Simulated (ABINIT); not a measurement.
# Calcium (Fm-3m): phonons and their coupling to the electrons, part 5 of 5

Aim: phonons of metallic Calcium (Fm-3m) and how strongly they couple to the electrons.

ABINIT 10.8.3; DFT LDA, scalar-relativistic, plane waves, PseudoDojo norm-conserving pseudopotentials.

So far, electron-phonon coupling constant: step 10 (electron-phonon sums) 0.402. Also logarithmic mean frequency weighted by the coupling (K): step 10 178. The relaxed cell has a = 5.342 Å (conventional setting).

## Step 11: Electron-phonon sums

The same sum with Gaussians of 0.14 eV shows how far λ hangs on the way of summing.

The input, eph.abi:

```
# electron-phonon driver
optdriver 7
eph_task 1
getwfk_filepath "nscfo_WFK"
getddb_filepath "all_DDB"
getdvdb_filepath "all_DVDB"
ddb_ngqpt 4 4 4
eph_intmeth 1
eph_fsmear 0.005
eph_fsewin 0.15
symdynmat 0
dipdip 0
dipquad 0
quadquad 0
ph_ngqpt 12 12 12
ph_nqshift 1
ph_qshift 0.0 0.0 0.0
ph_intmeth 1
ph_smear 3.0 meV
ph_ndivsm 8
ph_nqpath 3
ph_qpath 
    0.0 0.0 0.0
    0.5 0.0 0.5
    0.625 0.25 0.625
prtphdos 0

# basis, mesh and filling
ecut 30.0
ngkpt 16 16 16
nshiftk 1
shiftk 0.0 0.0 0.0
istwfk *1
occopt 7
tsmear 0.01
nband 11
nstep 100
diemac 1000000.0
prtebands 0
prtgsr 0

# cell and atoms
acell 7.137991092 7.137991092 7.137991092
rprim 
    0.0 0.7071067812 0.7071067812
    0.7071067812 0.0 0.7071067812
    0.7071067812 0.7071067812 0.0
ntypat 1
znucl 20
natom 1
typat 1
xred 
    0.0 0.0 0.0
pp_dirpath "./pseudo"
pseudos "Ca.upf"
```

On the command line:

```
$ OMP_NUM_THREADS=1 mpirun -n 4 abinit eph.abi > eph.log
```

eph.abo, the main output file:

```text
[banners, grids, parts of the stress and lines that vanish by symmetry left out]
- input  file    -> eph.abi
- output file    -> eph.abo
- root for input  files -> ephi
- root for output files -> epho

 Symmetries : space group Fm -3 m (#225); Bravais cF (face-center cubic)
================================================================================
 Values of the parameters that define the memory need of the present run
     intxc =       0    ionmov =       0      iscf =       7    lmnmax =       6
     lnmax =       6     mgfft =      36  mpssoang =       3    mqgrid =    3001
     natom =       1  nloc_mem =       1    nspden =       1   nspinor =       1
    nsppol =       1      nsym =      48    n1xccc =    2501    ntypat =       1
    occopt =       7   xclevel =       1
-    mband =          11        mffmem =           1         mkmem =          37
       mpw =        2044          nfft =       46656          nkpt =         145
================================================================================
================================================================================

--------------------------------------------------------------------------------
------------- Echo of variables that govern the present computation ------------
--------------------------------------------------------------------------------
-
- outvars: echo of selected default values
-   iomode0 =  0 , fftalg0 =312 , wfoptalg0 =  0
-
- outvars: echo of global parameters not present in the input file
-  max_nthreads =    1
-
 -outvars: echo values of preprocessed input variables --------
            acell      7.1379910920E+00  7.1379910920E+00  7.1379910920E+00 Bohr
              amu      4.00780000E+01
        ddb_ngqpt        4    4    4
           dipdip           0
          dipquad           0
             ecut      3.00000000E+01 Hartree
       eph_fsewin      1.50000000E-01 Hartree
       eph_fsmear      5.00000000E-03 Hartree
      eph_intmeth           1
-          fftalg         312
           istwfk        1    0    0    0    0    0    0    0    1    0
                         0    0    0    0    0    0    0    0    0    0
                         0    0    0    0    0    0    0    0    0    0
                         0    0    0    0    0    0    0    0    0    0
                         0    0    0    0    0    0    0    0    0    0
                       outvar_i_n : Printing only first  50 k-points.
              ixc       -1012
              kpt      0.00000000E+00  0.00000000E+00  0.00000000E+00
                       6.25000000E-02  0.00000000E+00  0.00000000E+00
                       1.25000000E-01  0.00000000E+00  0.00000000E+00
                       1.87500000E-01  0.00000000E+00  0.00000000E+00
                       [...]
                       outvar_i_n : Printing only first  50 k-points.
         kptrlatt       16    0    0      0   16    0      0    0   16
          kptrlen      1.14207857E+02
P           mkmem          37
            natom           1
            nband          11
            ngfft          36      36      36
             nkpt         145
            nstep         100
             nsym          48
           ntypat           1
              occ      2.000000  2.000000  2.000000  2.000000  2.000000  0.000000
                       0.000000  0.000000  0.000000  0.000000  0.000000
                       2.000000  2.000000  2.000000  2.000000  2.000000  0.000000
                       0.000000  0.000000  0.000000  0.000000  0.000000
                       [...]
                       prtocc : prtvol=0, do not print more k-points.
           occopt           7
        optdriver           7
       ph_intmeth        1
        ph_ndivsm           8
         ph_ngqpt       12   12   12
        ph_nqpath           3
         ph_smear      1.10247967E-04 Hartree
        prtebands           0
           prtgsr           0
         prtphdos           0
         quadquad           0
            rprim      0.0000000000E+00  7.0710678120E-01  7.0710678120E-01
                       7.0710678120E-01  0.0000000000E+00  7.0710678120E-01
                       7.0710678120E-01  7.0710678120E-01  0.0000000000E+00
          spgroup         225
        symdynmat        0
           symrel      1  0  0   0  1  0   0  0  1      -1  0  0   0 -1  0   0  0 -1
                       0 -1  1   0 -1  0   1 -1  0       0  1 -1   0  1  0  -1  1  0
                      -1  0  0  -1  0  1  -1  1  0       1  0  0   1  0 -1   1 -1  0
                       0  1 -1   1  0 -1   0  0 -1       0 -1  1  -1  0  1   0  0  1
                       [...]
            typat      1
              wtk        0.00024    0.00195    0.00195    0.00195    0.00195    0.00195
                         0.00195    0.00195    0.00098    0.00146    0.00586    0.00586
                         0.00586    0.00586    0.00586    0.00586    0.00586    0.00586
                         0.00586    0.00586    0.00586    0.00586    0.00586    0.00293
                       [...]
                       outvars : Printing only first  50 k-points.
            znucl       20.00000

================================================================================

 chkinp: Checking input parameters for consistency.

================================================================================
== DATASET  1 ==================================================================
-   mpi_nproc: 4, omp_nthreads: 1 (-1 if OMP is not activated)

--- !DatasetInfo
iteration_state: {dtset: 1, }
dimensions: {natom: 1, nkpt: 145, mband: 11, nsppol: 1, nspinor: 1, nspden: 1, mpw: 2044, }
cutoff_energies: {ecut:  30.0, pawecutdg:  -1.0, }
electrons: {nelect:   1.00000000E+01, charge:   0.00000000E+00, occopt:   7.00000000E+00, tsmear:   1.00000000E-02, }
meta: {optdriver: 7, eph_task: 1, }
...

 mkfilename: getwfk from: nscfo_WFK

 mkfilename: getddb from: all_DDB

 mkfilename: getdvdb from: all_DVDB

- Reading GS states from WFK file: nscfo_WFK
- Reading DDB from file: all_DDB
- Reading DVDB from file: all_DVDB

  ==== Info on the Cryst% object ====
 Real(R)+Recip(G) space primitive vectors, cartesian coordinates (Bohr,Bohr^-1):
 R(1)=  0.0000000  5.0473219  5.0473219  G(1)= -0.0990624  0.0990624  0.0990624
 R(2)=  5.0473219  0.0000000  5.0473219  G(2)=  0.0990624 -0.0990624  0.0990624
 R(3)=  5.0473219  5.0473219  0.0000000  G(3)=  0.0990624  0.0990624 -0.0990624
 Unit cell volume ucvol=  2.5716568E+02 bohr^3
 Angles (23,13,12)=  6.00000000E+01  6.00000000E+01  6.00000000E+01 degrees
 Time-reversal symmetry is present
 Reduced atomic positions [iatom, xred, symbol]:
    1)    0.0000000  0.0000000  0.0000000  Ca

 DDB file with 8 blocks has been read.
- Cannot find dielectric tensor and Born effective charges in DDB file: all_DDB
 Values initialized with zeros.
- Cannot find quadrupole tensor in DDB file: all_DDB
 Values initialized with zeros.
       Homogeneous q point set in the B.Z.
 Grid q points  :       64
  1)   0.00000000E+00  0.00000000E+00  0.00000000E+00
  2)   2.50000000E-01  0.00000000E+00  0.00000000E+00
  3)   5.00000000E-01  0.00000000E+00  0.00000000E+00
  4)  -2.50000000E-01  0.00000000E+00  0.00000000E+00
  5)   0.00000000E+00  2.50000000E-01  0.00000000E+00
  6)   2.50000000E-01  2.50000000E-01  0.00000000E+00
  7)   5.00000000E-01  2.50000000E-01  0.00000000E+00
  8)  -2.50000000E-01  2.50000000E-01  0.00000000E+00
  9)   0.00000000E+00  5.00000000E-01  0.00000000E+00
 10)   2.50000000E-01  5.00000000E-01  0.00000000E+00
 11)   5.00000000E-01  5.00000000E-01  0.00000000E+00
 12)  -2.50000000E-01  5.00000000E-01  0.00000000E+00
 13)   0.00000000E+00 -2.50000000E-01  0.00000000E+00
 14)   2.50000000E-01 -2.50000000E-01  0.00000000E+00
[...]
58)   2.50000000E-01  5.00000000E-01 -2.50000000E-01
 59)   5.00000000E-01  5.00000000E-01 -2.50000000E-01
 60)  -2.50000000E-01  5.00000000E-01 -2.50000000E-01
 61)   0.00000000E+00 -2.50000000E-01 -2.50000000E-01
 62)   2.50000000E-01 -2.50000000E-01 -2.50000000E-01
 63)   5.00000000E-01 -2.50000000E-01 -2.50000000E-01
 64)  -2.50000000E-01 -2.50000000E-01 -2.50000000E-01

 The interatomic forces have been obtained

--- Pseudopotential description ------------------------------------------------
- pspini: atom type   1  psp file is ./pseudo/Ca.upf

   1.25142451E+02                                ecore*ucvol(ha*bohr**3)
--------------------------------------------------------------------------------

 Linear tetrahedron method.
 Mesh step:  10.0 (meV) with npts: 5713
 From emin: -40.9 to emax:  16.2 (eV)
 Number of k-points in the IBZ: 145
 Fermi level:   4.24388126E+00 (eV)
 Total electron DOS at Fermi level in states/eV:   1.07286026E+00
 Total number of electrons at eF:   10.0

- Writing electron DOS to file: epho_EDOS

 ==== Fermi surface info ====
 FS integration done with gaussian method and broadening:  0.1 (meV)
 Total number of k-points in the full mesh: 4096
 For spin: 1
    Number of BZ k-points close to the Fermi surface: 4096 [100.0 %]
    Maximum number of bands crossing the Fermi level: 6
    min band: 5
    Max band: 10

 q-point =    0.000000E+00    0.000000E+00    0.000000E+00
 Mode number    Frequency (Ha)  Linewidth (Ha)  Lambda(q,n)
    1        0.000000E+00    0.000000E+00    0.000000E+00
    2        0.000000E+00    0.000000E+00    0.000000E+00
    3        0.000000E+00    0.000000E+00    0.000000E+00

 q-point =    2.500000E-01    0.000000E+00    0.000000E+00
 Mode number    Frequency (Ha)  Linewidth (Ha)  Lambda(q,n)
    1        2.487828E-04    5.940688E-07    1.046532E-01
    2        2.487828E-04    5.940677E-07    1.046530E-01
    3        5.540998E-04    2.347495E-06    8.336523E-02

 q-point =    5.000000E-01    0.000000E+00    0.000000E+00
 Mode number    Frequency (Ha)  Linewidth (Ha)  Lambda(q,n)
    1        3.617795E-04    2.315176E-07    1.928646E-02
    2        3.617795E-04    2.315170E-07    1.928640E-02
    3        7.447672E-04    3.041261E-06    5.978179E-02

 q-point =    2.500000E-01    2.500000E-01    0.000000E+00
 Mode number    Frequency (Ha)  Linewidth (Ha)  Lambda(q,n)
    1        4.275361E-04    2.229019E-07    1.329611E-02
    2        4.275361E-04    2.229019E-07    1.329611E-02
    3        5.333664E-04    1.346231E-06    5.159703E-02

 q-point =    5.000000E-01    2.500000E-01    0.000000E+00
 Mode number    Frequency (Ha)  Linewidth (Ha)  Lambda(q,n)
    1        4.992039E-04    5.516086E-07    2.413412E-02
    2        5.580549E-04    4.068973E-07    1.424581E-02
[...]
q-point =   -2.500000E-01    2.500000E-01    0.000000E+00
 Mode number    Frequency (Ha)  Linewidth (Ha)  Lambda(q,n)
[...]
3        6.566708E-04    7.157307E-06    1.809716E-01

 q-point =    5.000000E-01    5.000000E-01    0.000000E+00
 Mode number    Frequency (Ha)  Linewidth (Ha)  Lambda(q,n)
    1        6.103000E-04    2.648842E-07    7.753996E-03
    2        6.103000E-04    2.648842E-07    7.753995E-03
    3        8.147908E-04    1.158570E-06    1.902770E-02

 q-point =   -2.500000E-01    5.000000E-01    2.500000E-01
 Mode number    Frequency (Ha)  Linewidth (Ha)  Lambda(q,n)
    1        5.146910E-04    6.954583E-07    2.862425E-02
    2        7.198045E-04    2.917252E-07    6.139049E-03
    3        7.198045E-04    2.917271E-07    6.139090E-03

 lambda=   0.1458

== END DATASET(S) ==============================================================
================================================================================

 -outvars: echo values of variables after computation
            acell      7.1379910920E+00  7.1379910920E+00  7.1379910920E+00 Bohr
           etotal      0.0000000000E+00
            fcart      0.0000000000E+00  0.0000000000E+00  0.0000000000E+00
           strten      0.0000000000E+00  0.0000000000E+00  0.0000000000E+00
================================================================================
```

Elapsed: 2.1 min, on 4 MPI ranks of Arm Neoverse V1, shared host.

Read from the output:

| Property | Result |
| --- | --- |
| electron-phonon coupling constant | 0.1458 |
| logarithmic mean frequency weighted by the coupling | 149.1 K |

Couplings of single modes at the solved wavevectors; frequencies and widths converted from Hartree. Mode couplings:

| q (fractions) | mode | frequency (cm⁻¹) | lambda | linewidth (GHz) |
| --- | --- | --- | --- | --- |
| 0.25 0 0 | 1 | 54.6 | 0.1047 | 3.91 |
| 0.25 0 0 | 2 | 54.6 | 0.1047 | 3.91 |
| 0.25 0 0 | 3 | 121.6 | 0.0834 | 15.45 |
| 0.5 0 0 | 1 | 79.4 | 0.0193 | 1.52 |
| 0.5 0 0 | 2 | 79.4 | 0.0193 | 1.52 |
| 0.5 0 0 | 3 | 163.5 | 0.0598 | 20.01 |
| 0.25 0.25 0 | 1 | 93.8 | 0.0133 | 1.47 |
| 0.25 0.25 0 | 2 | 93.8 | 0.0133 | 1.47 |
| 0.25 0.25 0 | 3 | 117.1 | 0.0516 | 8.86 |
| 0.5 0.25 0 | 1 | 109.6 | 0.0241 | 3.63 |
| 0.5 0.25 0 | 2 | 122.5 | 0.0142 | 2.68 |
| 0.5 0.25 0 | 3 | 163 | 0.0426 | 14.19 |
| -0.25 0.25 0 | 1 | 76.4 | 0.1339 | 9.78 |
| -0.25 0.25 0 | 2 | 129.2 | 0.0047 | 0.98 |
| -0.25 0.25 0 | 3 | 144.1 | 0.181 | 47.09 |
| 0.5 0.5 0 | 1 | 133.9 | 0.0078 | 1.74 |
| 0.5 0.5 0 | 2 | 133.9 | 0.0078 | 1.74 |
| 0.5 0.5 0 | 3 | 178.8 | 0.019 | 7.62 |
| -0.25 0.5 0.25 | 1 | 113 | 0.0286 | 4.58 |
| -0.25 0.5 0.25 | 2 | 158 | 0.0061 | 1.92 |
| -0.25 0.5 0.25 | 3 | 158 | 0.0061 | 1.92 |

ω_log is not in the output file: it is worked out here from the mode couplings with the weights of the stars. The run also writes an interpolated α²F; it is smeared by 3 meV, which distorts soft spectra, and is not used here.

λ sums to 0.15 on the q mesh, where the acoustic modes at Γ count as zero, against 0.40 by tetrahedra; the strongest single coupling, 0.18, is that of mode 3 at q = (-0.25 0.25 0).

## Step 12: Electron-phonon sums

The same sum with Gaussians of 0.27 eV shows how far λ hangs on the way of summing.

Edit eph.abi of step 11 so:

```diff
@@ -8,3 +8,3 @@
 eph_intmeth 1
-eph_fsmear 0.005
+eph_fsmear 0.01
 eph_fsewin 0.15
```

eph.abo, the main output file:

```text
[banners, grids, parts of the stress and lines that vanish by symmetry left out]
- input  file    -> eph.abi
- output file    -> eph.abo
- root for input  files -> ephi
[...]
Symmetries : space group Fm -3 m (#225); Bravais cF (face-center cubic)
[...]
mpw =        2044          nfft =       46656          nkpt =         145
[...]
== DATASET  1 ==================================================================
[...]
cutoff_energies: {ecut:  30.0, pawecutdg:  -1.0, }
[...]
Total number of k-points in the full mesh: 4096
[...]
lambda=   0.1667
[...]
fcart      0.0000000000E+00  0.0000000000E+00  0.0000000000E+00
           strten      0.0000000000E+00  0.0000000000E+00  0.0000000000E+00
================================================================================

[key lines of the parts left out:]
Fermi level:   4.24388126E+00 (eV)
```

Run time: 2.1 min. Hardware: 4 MPI ranks; 8.2 min of CPU time.

Numbers from this step:

```yaml
electron_phonon_coupling_constant: 0.1667
logarithmic_mean_frequency_weighted_by_the_coupling: 137.7 K
```

Couplings of single modes at the solved wavevectors; frequencies and widths converted from Hartree. Mode couplings:

| q (fractions) | mode | frequency (cm⁻¹) | lambda | linewidth (GHz) |
| --- | --- | --- | --- | --- |
| 0.25 0 0 | 1 | 54.6 | 0.1633 | 6.1 |
| 0.25 0 0 | 2 | 54.6 | 0.1633 | 6.1 |
| 0.25 0 0 | 3 | 121.6 | 0.0791 | 14.65 |
| 0.5 0 0 | 1 | 79.4 | 0.0745 | 5.88 |
| 0.5 0 0 | 2 | 79.4 | 0.0745 | 5.88 |
| 0.5 0 0 | 3 | 163.5 | 0.0594 | 19.89 |
| 0.25 0.25 0 | 1 | 93.8 | 0.0357 | 3.93 |
| 0.25 0.25 0 | 2 | 93.8 | 0.0357 | 3.93 |
| 0.25 0.25 0 | 3 | 117.1 | 0.0668 | 11.48 |
| 0.5 0.25 0 | 1 | 109.6 | 0.0367 | 5.52 |
| 0.5 0.25 0 | 2 | 122.5 | 0.034 | 6.4 |
| 0.5 0.25 0 | 3 | 163 | 0.0366 | 12.18 |
| -0.25 0.25 0 | 1 | 76.4 | 0.1068 | 7.8 |
| -0.25 0.25 0 | 2 | 129.2 | 0.0184 | 3.85 |
| -0.25 0.25 0 | 3 | 144.1 | 0.0914 | 23.78 |
| 0.5 0.5 0 | 1 | 133.9 | 0.0157 | 3.53 |
| 0.5 0.5 0 | 2 | 133.9 | 0.0157 | 3.53 |
| 0.5 0.5 0 | 3 | 178.8 | 0.0244 | 9.79 |
| -0.25 0.5 0.25 | 1 | 113 | 0.037 | 5.91 |
| -0.25 0.5 0.25 | 2 | 158 | 0.0161 | 5.03 |
| -0.25 0.5 0.25 | 3 | 158 | 0.0161 | 5.03 |

ω_log is not in the output file: it is worked out here from the mode couplings with the weights of the stars. The run also writes an interpolated α²F; it is smeared by 3 meV, which distorts soft spectra, and is not used here.

λ sums to 0.17 on the q mesh, where the acoustic modes at Γ count as zero, against 0.40 by tetrahedra; the strongest single coupling, 0.16, is that of mode 1 at q = (0.25 0 0).

## Step 13: The ways of summing compared

On a dense enough mesh, tetrahedra and narrow Gaussians give the same coupling.

λ by way of summing:

| Fermi-surface sums | lambda (q mesh) | ω_log (K) | CPU time (s) |
| --- | --- | --- | --- |
| tetrahedra | 0.4019 | 178.3 | 152.1 |
| Gaussian 0.005 Ha | 0.1458 | 149.1 | 494.4 |
| Gaussian 0.01 Ha | 0.1667 | 137.7 | 493.4 |

An estimate of Tc was made after this but is left out: it hangs exponentially on λ, which these sums or this cell don't settle.

On the q mesh λ spans 0.15 to 0.40, so the value hangs on the way of summing and is not settled.

## Step 14: Results

| Quantity | Value |
| --- | --- |
| space group after relaxation | Fm-3m |
| volume per atom | 38.1 Å³ |
| q mesh | 4×4×4 |
| lowest mode on the q mesh (acoustic ones at the zone centre apart) | 54.5 cm⁻¹ |
| zero-point energy per atom | 21.9 meV |
| heat capacity at 300 K | 24.2 J/(mol atoms K) |
| vibrational entropy at 300 K | 40.8 J/(mol atoms K) |
| electron-phonon coupling constant | 0.402 |
| logarithmic mean frequency weighted by the coupling | 178.3 K |
| density of states at the Fermi level | 1.07 states/eV/cell |
| imaginary modes on the q mesh | none |

**Reading.** These meshes don't fix the electron-phonon coupling of Calcium (Fm-3m): λ on the q mesh runs from 0.15 to 0.40 with the way of summing, weak coupling throughout. Calcium (Fm-3m) is dynamically stable on the 4×4×4 mesh; its spectrum reaches 179 cm⁻¹. These are harmonic frequencies at zero temperature: anharmonic shifts and linewidths and thermal expansion are left out. In a metal the frequencies hang on the k mesh and the smearing, most of all near Kohn anomalies. The relaxed cell is 13 % smaller in volume than the measured one, and all results belong to that cell.

[Host names and launcher messages were left out of these logs when they were recorded.]

[Logs are printed without paths, hosts, clocks, repeated set-up lines and the standing remarks that a program may print on its own settings, such as how far it seeks lower states.]

[Hosts, paths, dates, database ids (printed as entryN), source tags and the programs' standing remarks are cut or masked in the printed files.]
